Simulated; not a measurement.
## MgHClO (model structure): convergence and level of theory in optics

Settings are changed, step by step, from a base run on MgHClO (model structure). The cell was made here by substitution or stacking, whether or not such a phase is known.

Main program and level: unnamed code; DFT, PBE, plane-wave PAW, default files, scalar-relativistic, independent-particle optical response without local fields.

## 1. The structure

The cell holds 4 atoms: 1 Cl, 1 Mg, 1 O and 1 H. Its edges and angles: a = 3.636 Å, b = 3.636 Å, c = 30.635 Å, α = 90.0°, β = 90.0°, γ = 60.0°. All Cd replaced by Mg in a single layer of CdHClO. Vacuum lies along c. The height across the vacuum is the one that the program set for its solve, not the one typed.

## 2. Relaxation

Spectra hang on bond lengths, so the cell is first brought to its minimum.

This step: DFT, PBE, plane-wave PAW, default files, scalar-relativistic, relaxation.

Contents of input.yaml:

```yaml
crystal:
  lattice:
    - [3.63595172, 0.0, 0.0]
    - [1.81797586, 3.14882656, 0.0]
    - [0.0, 0.0, 19.44460935]
  atoms:
    - { symbol: Cl, position: [0.33333333, 0.33333333, 0.41212232] }
    - { symbol: Mg, position: [0.0, 0.0, 0.49804774] }
    - { symbol: O, position: [0.66666667, 0.66666667, 0.54048063] }
    - { symbol: H, position: [0.66666667, 0.66666667, 0.58787768] }
  periodic: [true, true, false]
kpoints:
  mp_grid: { grid: [8, 8, 1] }
scf:
  occupations: { method: fermi_dirac, width: 0.05 }
hamiltonian:
  xc: pbe
  pseudopotentials: { kind: paw }
output:
  forces: true
  stress: true
relax:
  f_tol: 0.02
  max_steps: 50
  cell: {}
```

Launch:

```
dft run input.yaml --threads 4 --pin off --max-ram 8192MiB --backend cpu --events-out ev --progress --plain --runs-dir out
```

Numbers of over 12 decimals in the logs are rounded to 6 here.

The program printed:

```text
[...]
cell:  # Å, volume = 309.8263 Å³
    - [3.417314, -8.091206946996596e-18, 0]
    - [1.708657, 2.959481, 0]
    - [0, 0, 30.634989]
  atoms:
    - { symbol: Cl, position: [0.333333, 0.333333, 0.263640] }
    - { symbol: Mg, position: [4.666030891341369e-17, 1.1275702593849246e-16, 0.311604] }
    - { symbol: O, position: [0.666667, 0.666667, 0.343518] }
    - { symbol: H, position: [0.666667, 0.666667, 0.375131] }
[key lines of the parts left out:]
SCF converged after 7 iterations
Free energy (F): -3590.987320 eV
Fermi energy:    -4.515600 eV
P = ½ c Tr σ = -0.0164 N/m
```

The job ended after 14 s (4 threads of Arm Neoverse V2, shared host; peak memory 0.52 GiB).

With the open boundary the program solves in a cell lengthened to 30.6 Å along the normal; volumes below are of that cell.

Step by step:

| step | energy less that of the first step (eV) | largest force component (eV/Å) | volume (Å³) |
| --- | --- | --- | --- |
| 1 | 0.0000 | 2.9408 | 350.74 |
| 2 | -0.3695 | 1.0470 | 330.79 |
| 3 | -0.4429 | 0.3338 | 323.92 |
| 4 | -0.4662 | 0.2643 | 314.38 |
| 5 | -0.4710 | 0.0979 | 310.50 |
| 6 | -0.4710 | 0.0178 | 310.99 |
| 7* | -0.4643 | 0.0137 | 310.99 |
| 8 | -0.4649 | 0.0047 | 309.83 |
| 9* | -0.4645 | 0.0046 | 309.83 |

Relaxation steps marked * repeat the geometry before them on a plane-wave basis chosen anew for their cell, so energy and pressure can jump there.

The run keeps the 6 symmetry operations that it works with, so distortions that break them were not tested.

| cell as run | before | after | change |
| --- | --- | --- | --- |
| a (Å) | 3.636 | 3.417 | -6.0 % |
| b (Å) | 3.636 | 3.417 | -6.0 % |

The atoms that moved most (Å, along periodic axes as changes of fractional coordinates times the final cell, across vacuum about the mean position):

| atom | dx | dy | dz | length |
| --- | --- | --- | --- | --- |
| Mg2 | 0.000 | 0.000 | -0.138 | 0.138 |
| Cl1 | 0.000 | 0.000 | 0.063 | 0.063 |
| H4 | 0.000 | 0.000 | 0.061 | 0.061 |
| O3 | 0.000 | 0.000 | 0.014 | 0.014 |

The relaxation ends with a largest force component of 0.0046 eV/Å.

## 3. Spectrum

The spectrum is a sum over vertical transitions between filled and empty bands at the fixed density, so many empty bands are needed.

This step: DFT, PBE, plane-wave PAW, default files, scalar-relativistic, independent-particle optical response without local fields.

Contents of input.yaml:

```yaml
crystal:
  lattice:
    - [3.4173143825, 0.0, 0.0]
    - [1.7086571912, 2.959481068, 0.0]
    - [0.0, 0.0, 30.6349886327]
  atoms:
    - { symbol: Cl, position: [0.3333333333, 0.3333333333, 0.2636396766] }
    - { symbol: Mg, position: [0.0, 0.0, 0.311603802] }
    - { symbol: O, position: [0.6666666667, 0.6666666667, 0.3435177995] }
    - { symbol: H, position: [0.6666666667, 0.6666666667, 0.3751314104] }
  periodic: [true, true, false]
kpoints:
  mp_grid: { grid: [9, 9, 1] }
scf:
  occupations: { method: fixed }
hamiltonian:
  xc: pbe
  pseudopotentials: { kind: paw }
output:
  optics:
    e_range: [0, 12]
    de: 0.05
    sigma: 0.1
    nscf_kmesh: { grid: [18, 18, 1] }
    bands: { spectra_wanted_up_to: 12 }
```

The program printed:

```text
[...]
Crystal: 4 atoms, lattice volume = 309.826 Å³
Basis set: ecut = 420 eV, 6079 PW (Γ)
Bands: 16, of which v1, the nominal top of the filled ones, is band 12 counted from 1 (11 counted from 0)
[...]
k-points: 12 of 81 (time reversal used)
[...]
SCF 1 converged in 10 iterations: F = -3590.987330 eV  dr2 = 4.24e-12
[...]
SCF converged after 10 iterations
Free energy (F): -3590.987330 eV
[...]
Fermi energy:    -5.710816 eV
[...]
(head of the table of spectra)
# eps_inf(xx yy zz) = 1.367283 1.367283 1.361872
# eps_inf_bands = all
# eps_inf_summed_bands(xx yy zz) = 1.344868 1.344868 1.342384
# eps_inf_completed(xx yy zz) = 1.367283 1.367283 1.361872
# k_sum = mesh_cells
# eps2_relative_error = 0.0007
# eps_inf_relative_error = 0.0058
# f_sum_n_eff(xx yy zz) = 9.645883 9.645883 10.610761 of n_electrons = 24.000000
# f_sum_n_eff_momentum_only(xx yy zz) = 11.541366 11.541366 12.594076
# n_bands = 46
# n_bands_set_by = photon_energy
# valid_up_to_ev = 16.998998
# evaluated_top_ev = 94.500000
# all_electron_strengths = true
# band_completion = completed
# lanczos_steps = 8
# wanted_up_to_ev = 12.000000
# change_inside_cells = 0.0007 (estimated)
```

Wall time 51 s (4 threads); peak memory 1.2 GiB.

This step gave:

- static polarisability along x: 0.8954 Å
- onset (0.5 % absorbance, or the direct gap if higher): 4.072 eV
- strongest absorbance peak: 11.47 eV
- peak absorbance: 16.21 %
- least direct gap on the mesh: 2.342 eV
- bands summed: 46
- spectra valid up to: 17.00 eV
- program's estimate of the k-sum error in Im epsilon: 0.07 %
- electrons in the f-sum: 9.646

The absorbance of the free sheet, E ∥ x or y has structure finer than the step of the table below, so its rows give means over 0.5 eV, whole bins alone (the curve runs from 0 to 12 eV). Peaks (eV: height): 9.35: 13.4, 9.90: 12.7, 10.80: 11.6, 11.45: 16.2.

Absorbance of the free sheet, E ∥ x or y against photon energy; means over each step:

| photon energy (eV) | absorbance of the free sheet, E ∥ x or y (%) |
| --- | --- |
| 2.0 | 0.00132 |
| 2.5 | 0.119 |
| 3.0 | 0.0925 |
| 3.5 | 0.0761 |
| 4.0 | 0.382 |
| 4.5 | 0.772 |
| 5.0 | 0.662 |
| 5.5 | 0.671 |
| 6.0 | 0.830 |
| 6.5 | 1.19 |
| 7.0 | 1.53 |
| 7.5 | 2.39 |
| 8.0 | 3.53 |
| 8.5 | 8.66 |
| 9.0 | 10.8 |
| 9.5 | 11.7 |
| 10.0 | 11.6 |
| 10.5 | 9.26 |
| 11.0 | 10.0 |
| 11.5 | 14.5 |

## 4. Hybrid HSE06

A hybrid functional mixes in exact exchange, which opens the gap towards quasiparticle values at a higher cost.

This step: DFT, HSE06, plane-wave PAW, default files, scalar-relativistic, independent-particle optical response without local fields.

Changes to input.yaml since step 3:

```diff
@@ -12,7 +12,8 @@
 kpoints:
-  mp_grid: { grid: [9, 9, 1] }
+  mp_grid: { grid: [5, 5, 1] }
 scf:
   occupations: { method: fixed }
+  n_extra_bands: 18
 hamiltonian:
-  xc: pbe
+  xc: hse06
   pseudopotentials: { kind: paw }
@@ -22,4 +23,4 @@
     de: 0.05
-    sigma: 0.1
-    nscf_kmesh: { grid: [18, 18, 1] }
-    bands: { spectra_wanted_up_to: 12 }
+    sigma: 0.15
+    nscf_kmesh: { grid: [9, 9, 1] }
+    bands: scf
```

The program printed:

```text
scf.n_extra_bands = 18 over 12 filled bands (N_el = 24.0): the run solves 30 bands
Engine: dft, aarch64-unknown-linux-gnu
Pseudopotentials: kind: paw
Pseudopotential: Cl, paw, valence charge 7, recommended cutoff 420 eV (normal), Cl.paw
Pseudopotential: Mg, paw, valence charge 10, recommended cutoff 420 eV (normal), Mg.paw
Pseudopotential: O, paw, valence charge 6, recommended cutoff 420 eV (normal), O.paw
Pseudopotential: H, paw, valence charge 1, recommended cutoff 420 eV (normal), H.paw
Functional definition: HSE06
  parameter a = 0.25
  parameter omega = 0.11/bohr
  exchange = pbe_x - a*pbe_x_sr(omega) + a*exact_x_sr(omega)
  correlation = pbe_c
davidson cushion auto → on  (no smearing: the cushion is to keep the highest requested band from converging to the state above it; pin scf.eigensolver.cushion to override)
Crystal: 4 atoms, lattice volume = 309.826 Å³
Basis set: ecut = 420 eV, 6079 PW (Γ)
Bands: 30, of which v1, the nominal top of the filled ones, is band 12 counted from 1 (11 counted from 0)
Symmetry: 6 space group operations
Space group: P3m1 (ITA 156), of the structure as read, at distance tolerance 6.8e-5 Å
k-points: 5 of 25 (time reversal used)
Non-local potential: Cl, projectors of the file, l = 0: 2, l = 1: 2, l = 2: 2
Non-local potential: Mg, projectors of the file, l = 0: 3, l = 1: 2, l = 2: 1
Non-local potential: O, projectors of the file, l = 0: 2, l = 1: 2, l = 2: 1
Non-local potential: H, projectors of the file, l = 0: 2, l = 1: 1
PAW form: soft (Blöchl's): semilocal exchange-correlation on the pseudo side does not see the compensation charge
PAW frozen core: Cl, regenerated for the run's functional, and the local potential with it (the file was generated under x = pbe(κ = 0.804, μ = 0.219515), c = pbe(β = 0.066725))
PAW frozen core: Mg, regenerated for the run's functional, and the local potential with it (the file was generated under x = pbe(κ = 0.804, μ = 0.219515), c = pbe(β = 0.066725))
PAW frozen core: O, regenerated for the run's functional, and the local potential with it (the file was generated under x = pbe(κ = 0.804, μ = 0.219515), c = pbe(β = 0.066725))
PAW one-centre angular grid: Cl, 110 points (default); XC on 64 Gauss nodes
PAW one-centre angular grid: Mg, 110 points (default); XC on 96 Gauss nodes
PAW one-centre angular grid: O, 110 points (default); XC on 96 Gauss nodes
PAW one-centre angular grid: H, 110 points (default); XC on 64 Gauss nodes
Initial density: superposition of atomic densities (neutral atoms: chi_scale 0, normalization atom), corrected by the library's trained network
Initial wavefunctions: pseudopotential atomic-orbital guess
[...]
SCF 4 converged in 3 iterations: F = -3591.909280 eV  dr2 = 2.87e-12
hybrid outer 3: dexx = +7.132e-11 eV, tail = 1.04e-11 eV, Δε = 2.34e-5 eV (about 1.51e-6 eV left of the loop's levels)
NSCF: frozen V_eff on 12 k-points
Exchange-term sweep: 0 of 12 (spin, k) points
Exchange-term sweep: 1 of 12 (spin, k) points
Exchange-term sweep: 2 of 12 (spin, k) points
Exchange-term sweep: 3 of 12 (spin, k) points
Exchange-term sweep: 4 of 12 (spin, k) points
Exchange-term sweep: 5 of 12 (spin, k) points
Exchange-term sweep: 6 of 12 (spin, k) points
Exchange-term sweep: 7 of 12 (spin, k) points
Exchange-term sweep: 8 of 12 (spin, k) points
Exchange-term sweep: 9 of 12 (spin, k) points
Exchange-term sweep: 10 of 12 (spin, k) points
WARN: the run was ended behind the SCF: a stop after 10 completed exchange-term sweep (spin, k) points. The result of record stands; what else was asked for is given out only as far as it was finished by then, or is formed of that. The run will not end as completed
hybrid SCF converged: 3 outer / 16 inner (+4 warm-up), last move |dexx| = 7.13e-11 eV, tail = 1.04e-11 eV
Stability not checked: this state was not tested for a lower state beside it, because the functional holds exact exchange (a hybrid, or Hartree-Fock), whose exchange loop this test does not read (fock_operator; see scf.lower_state_search)
Free energy (F): -3591.909280 eV
Frozen-core exchange: fock
Harris-Foulkes:  -3591.909280 eV  (|F-HF|=1.55e-11)
Internal energy: -3591.909280 eV  (E = F + TS)
E sigma→0 (E₀):  -3591.909280 eV
Fermi energy:    -6.537305 eV
--- Per-component energies (eV) ---
  E_band       = -676.419524
  E_kinetic    = 429.430949
  E_local      = -35197.057458  (includes V_loc(G=0)·N_el)
  E_nonlocal   = 171.465618
  E_hartree    = 17153.858072
  E_xc         = -177.029386
  E_vxc        = -212.775458  (∫ρ·V_xc dr)
  E_exx        = -88.317453  (= α·E_x^exact, valence–valence)
  E_paw        = -1066.148468  (= ΣΔE_a)
  E_vpaw       = 1.434260  (= ΣTr[D̂ρ^β])
  E_aug_tail   = 0.001268  (compensation charges beyond the density's cutoff)
  E_ewald      = 15182.060270
  E_core_change = -0.172691  (= ΣΔE_core)
  E_smearing   = -0.000000  (= −TS)
  E_closure    = 0.000000  (closes the sum)
  Σ components = -3591.909280   (vs F -3591.909280, Δ=-2.27e-12)
--- Band table (eV; the first three rows and the last of 5) ---
  k-point 0: bands = [... 8 lower, -8.8028, -8.5219, -6.5373, -6.5373, -3.1899, -2.0777, -1.0988, 0.1239, ... 11 higher]
  k-point 1: bands = [... 8 lower, -8.9366, -8.1329, -7.8287, -6.7999, -2.4762, -1.3775, -0.3555, 0.9464, ... 11 higher]
  k-point 2: bands = [... 8 lower, -9.4239, -9.1438, -7.7877, -7.1797, -0.5795, 0.6561, 1.6260, 2.3992, ... 11 higher]
  k-point 4: bands = [... 8 lower, -9.8044, -9.2451, -8.0780, -7.6350, 0.9754, 1.6059, 2.6445, 2.7382, ... 11 higher]
  the weakly bound empty levels are not read free of the cell's end (exact_exchange)
  guard bands above this table: 3 of the run's 30 bands. The solve was not asked for them (output.publish_guard_bands: true or output.eigenvalues: true publishes all)
Error: SIGTERM received: cancelled by the caller after 10 completed exchange-term sweep (spin, k) points, in an analysis behind the self-consistent cycle: that cycle's result was reported, and what else the deck asks for behind it is given out only as far as it was finished by then, or is formed of that: a new run makes the rest, from the state that this one saved, where it saved one
```

Run time: 18 min. Hardware: 4 threads; peak memory 2.8 GiB.

The column dr2 measures how far the density is from self-consistency, as an energy; F and HF (Harris–Foulkes) agree once it is small.

The run was cut off at the time limit after its SCF cycle had converged; no result of it is taken.

The program's message: “Error: SIGTERM received: cancelled by the caller after 10 completed exchange-term sweep (spin, k) points, in an analysis behind the self-consistent cycle: that cycle's result was reported, and what el …”

## 5. Functional LDA

Another local or semilocal functional on the same cell shows how much of the result is the choice of functional.

This step: DFT, LDA, plane-wave PAW, default files, scalar-relativistic, independent-particle optical response without local fields.

Changes to input.yaml since step 4:

```diff
@@ -12,8 +12,7 @@
 kpoints:
-  mp_grid: { grid: [5, 5, 1] }
+  mp_grid: { grid: [9, 9, 1] }
 scf:
   occupations: { method: fixed }
-  n_extra_bands: 18
 hamiltonian:
-  xc: hse06
+  xc: lda
   pseudopotentials: { kind: paw }
@@ -23,4 +22,4 @@
     de: 0.05
-    sigma: 0.15
-    nscf_kmesh: { grid: [9, 9, 1] }
-    bands: scf
+    sigma: 0.1
+    nscf_kmesh: { grid: [18, 18, 1] }
+    bands: { spectra_wanted_up_to: 12 }
```

The program printed:

```text
[...]
Crystal: 4 atoms, lattice volume = 309.826 Å³
Basis set: ecut = 420 eV, 6079 PW (Γ)
Bands: 16, of which v1, the nominal top of the filled ones, is band 12 counted from 1 (11 counted from 0)
[...]
k-points: 12 of 81 (time reversal used)
[...]
SCF 1 converged in 11 iterations: F = -3520.879268 eV  dr2 = 9.50e-13
[...]
SCF converged after 11 iterations
Free energy (F): -3520.879268 eV
[...]
Fermi energy:    -5.840092 eV
[...]
(head of the table of spectra)
# eps_inf(xx yy zz) = 1.389613 1.389613 1.374138
# eps_inf_bands = all
# eps_inf_summed_bands(xx yy zz) = 1.368005 1.368005 1.355390
# eps_inf_completed(xx yy zz) = 1.389613 1.389613 1.374138
# k_sum = mesh_cells
# eps2_relative_error = 0.0009
# eps_inf_relative_error = 0.0056
# f_sum_n_eff(xx yy zz) = 9.778583 9.778583 10.711918 of n_electrons = 24.000000
# f_sum_n_eff_momentum_only(xx yy zz) = 11.725202 11.725202 12.734829
# n_bands = 46
# n_bands_set_by = photon_energy
# valid_up_to_ev = 17.090971
# evaluated_top_ev = 93.800000
# all_electron_strengths = true
# band_completion = completed
# lanczos_steps = 8
# wanted_up_to_ev = 12.000000
# change_inside_cells = 0.0007 (estimated)
```

Wall time 48 s (4 threads); peak memory 1.2 GiB.

This step gave:

| Item | Value |
| --- | --- |
| static polarisability along x | 0.9498 Å |
| onset (0.5 % absorbance, or the direct gap if higher) | 4.061 eV |
| strongest absorbance peak | 11.26 eV |
| peak absorbance | 17.20 % |
| least direct gap on the mesh | 2.261 eV |
| spectra valid up to | 17.09 eV |
| program's estimate of the k-sum error in Im epsilon | 0.09 % |
| electrons in the f-sum | 9.779 |

The absorbance of the free sheet has structure finer than the step of the table below, so its rows give means over 0.5 eV, whole bins alone (the curve runs from 0 to 12 eV). Peaks (eV: height): base run 9.35: 13.4, 9.90: 12.7, 10.80: 11.6, 11.45: 16.2; functional LDA 9.20: 12.4, 9.90: 13.1, 11.25: 17.2.

The runs together. The absorbance of the free sheet by photon energy; means over each step:

| photon energy (eV) | base run (%) | functional LDA (%) |
| --- | --- | --- |
| 1.5 | 0 | 0 |
| 2.0 | 0.00132 | 0.0102 |
| 2.5 | 0.119 | 0.152 |
| 3.0 | 0.0925 | 0.102 |
| 3.5 | 0.0761 | 0.0837 |
| 4.0 | 0.382 | 0.416 |
| 4.5 | 0.772 | 0.958 |
| 5.0 | 0.662 | 0.828 |
| 5.5 | 0.671 | 0.766 |
| 6.0 | 0.830 | 0.989 |
| 6.5 | 1.19 | 1.23 |
| 7.0 | 1.53 | 2.16 |
| 7.5 | 2.39 | 3.18 |
| 8.0 | 3.53 | 6.58 |
| 8.5 | 8.66 | 10.4 |
| 9.0 | 10.8 | 11.0 |
| 9.5 | 11.7 | 10.5 |
| 10.0 | 11.6 | 11.3 |
| 10.5 | 9.26 | 9.76 |
| 11.0 | 10.0 | 11.5 |
| 11.5 | 14.5 | 12.9 |

The static polarisability goes from 0.895 to 0.950 Å, the least direct gap goes from 2.34 to 2.26 eV and the onset goes from 4.07 to 4.06 eV, at about the same cost.

## 6. A changed input

In this try the input is made faulty on purpose, to show what that does.

This step: DFT, PBE, plane-wave PAW, default files, scalar-relativistic, independent-particle optical response without local fields.

Changes to input.yaml since step 5:

```diff
@@ -15,4 +15,6 @@
   occupations: { method: fixed }
+  n_extra_bands: 1
+  max_iter: 60
 hamiltonian:
-  xc: lda
+  xc: pbe
   pseudopotentials: { kind: paw }
@@ -24,2 +26,2 @@
     nscf_kmesh: { grid: [18, 18, 1] }
-    bands: { spectra_wanted_up_to: 12 }
+    bands: scf
```

The program printed:

```text
[...]
Crystal: 4 atoms, lattice volume = 309.826 Å³
Basis set: ecut = 420 eV, 6079 PW (Γ)
Bands: 13, of which v1, the nominal top of the filled ones, is band 12 counted from 1 (11 counted from 0)
Symmetry: 6 space group operations
[...]
k-points: 12 of 81 (time reversal used)
[...]
SCF iter   1: F=—  HF=-3590.987755 eV  |F-HF|=—  |Δ(HF+E_count)|=         —  Δρ=1.29e-3  dr2=6.50e-3  ethr=1.77e-3  ⟨swp⟩=5.5  Hψ=812  notcnv=0
[...]
SCF iter  10: F=-3590.987330 eV  HF=-3590.987330 eV  |F-HF|=2.27e-11  |Δ(HF+E_count)|=  2.86e-11  Δρ=4.15e-8  dr2=4.59e-12  ethr=1.00e-12  ⟨swp⟩=5.3  Hψ=677  notcnv=0
SCF 1 converged in 10 iterations: F = -3590.987330 eV  dr2 = 4.59e-12
[...]
NSCF: frozen V_eff on 37 k-points
[...]
SCF converged after 10 iterations
Free energy (F): -3590.987330 eV
[...]
Internal energy: -3590.987330 eV  (E = F + TS)
E sigma→0 (E₀):  -3590.987330 eV
Fermi energy:    -5.710817 eV
[...]
--- Band table (eV; the first three rows and the last of 12) ---
  k-point 0: bands = [... 8 lower, -7.5172, -7.5172, -5.7108, -5.7108, -3.3690]
  k-point 1: bands = [... 8 lower, -7.5608, -7.2948, -6.1746, -5.7949, -3.1313]
  k-point 2: bands = [... 8 lower, -7.6693, -7.2088, -7.0362, -5.9953, -2.4965]
  k-point 11: bands = [... 8 lower, -8.8438, -7.8107, -7.7803, -6.6553, 1.0611]
```

It took 14 s on 4 threads; peak memory 0.71 GiB; 37 s of CPU time.

The run finished. A setting was moved off its sound value on purpose, so it serves as a test and not as the result.

The fault put into the input: too few empty bands for the window (output.optics.bands = "scf" and scf.n_extra_bands = 1).

The cure is to go back to the base run's input.

The static polarisability goes from 0.895 to 0.0942 Å and the least direct gap stays at 2.34 eV, in 28 % of the base run's time.

The runs together. The absorbance of the free sheet by photon energy; read off at these points:

| photon energy (eV) | sound run (%) | this run (%) |
| --- | --- | --- |
| 1.50 | 0 | 0 |
| 2.00 | 0 | 1.2e-7 |
| 2.50 | 0.154 | - |
| 3.00 | 0.0907 | - |
| 3.50 | 0.0722 | - |
| 4.00 | 0.210 | - |
| 4.50 | 0.744 | - |
| 5.00 | 0.658 | - |
| 5.50 | 0.688 | - |
| 6.00 | 0.828 | - |
| 6.50 | 1.29 | - |
| 7.00 | 1.69 | - |
| 7.50 | 2.69 | - |
| 8.00 | 3.50 | - |
| 8.50 | 8.79 | - |
| 9.00 | 9.99 | - |
| 9.35 | 13.4 | - |
| 9.50 | 11.5 | - |
| 9.90 | 12.7 | - |
| 10.00 | 11.8 | - |
| 10.50 | 8.52 | - |
| 10.80 | 11.6 | - |
| 11.00 | 9.36 | - |
| 11.50 | 16.1 | - |
| 12.00 | 10.1 | - |

(Continued in part 2 of 2.)

[Logs are printed without paths, hosts, clocks, repeated set-up lines and the standing remarks that a program may print on its own settings, such as how far it seeks lower states.]

[Hosts, paths, dates, database ids (printed as entryN), source tags and the programs' standing remarks are cut or masked in the printed files.]
